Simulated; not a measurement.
# Calculated records

```cif
data_mo
_symmetry_space_group_name_H-M 'Im-3m'
_symmetry_Int_Tables_number 229
_cell_length_a 3.1633
_cell_length_b 3.1633
_cell_length_c 3.1633
_cell_angle_alpha 90.000
_cell_angle_beta 90.000
_cell_angle_gamma 90.000
_cell_volume 31.65
loop_
_atom_site_label
_atom_site_type_symbol
_atom_site_symmetry_multiplicity
_atom_site_Wyckoff_symbol
_atom_site_fract_x
_atom_site_fract_y
_atom_site_fract_z
_atom_site_occupancy
Mo1 Mo 2 a 0.00000 0.00000 0.00000 1
_calc_subject 'Mo (Im-3m): phonon-mediated transition temperature'
_calc_method 'DFT PBE, scalar-relativistic, plane waves, PAW'
_calc_program 'unnamed code'
_calc_settings_of_one_run 'cutoff 420 eV, 18×18×18 k-mesh, Methfessel-Paxton occupations, smearing width 0.2 eV, 24×24×24 scattering mesh, 6×6×6 q-mesh'
_calc_cost '7 runs, 22 min in all on 4 threads of Arm Neoverse V1, shared host (the runs of this entry)'
_calc_notes 'The program’s warnings: eigensolver not converged. The run’s transport test calls it not converged in the mesh; ρ(300 K) moves by 3 % in the component that moves most. μ* is a typed number, phonons are harmonic, and spin fluctuations are left out; at μ* = 0.13 McMillan’s formula turns 1 % in λ into about 6.3 % in Tc.'
_calc_meshes 'q 6×6×6, k 18×18×18, scattering 24×24×24'
_calc_coupling_constant_lambda '0.442'
_calc_log_mean_phonon_energy_omega_log '21.9 meV'
_calc_allen_dynes_tc_at_mu_star_0p1 '1.83 K'
_calc_allen_dynes_tc_at_mu_star_0p13 '0.946 K'
_calc_anisotropic_eliashberg_tc_at_mu_star_0p1 '2.06 K'
_calc_anisotropic_eliashberg_tc_at_mu_star_0p13 '1.13 K'
```

[Logs are printed without paths, hosts, clocks, repeated set-up lines and the standing remarks that a program may print on its own settings, such as how far it seeks lower states.]

[Hosts, paths, dates, database ids (printed as entryN), source tags and the programs' standing remarks are cut or masked in the printed files.]
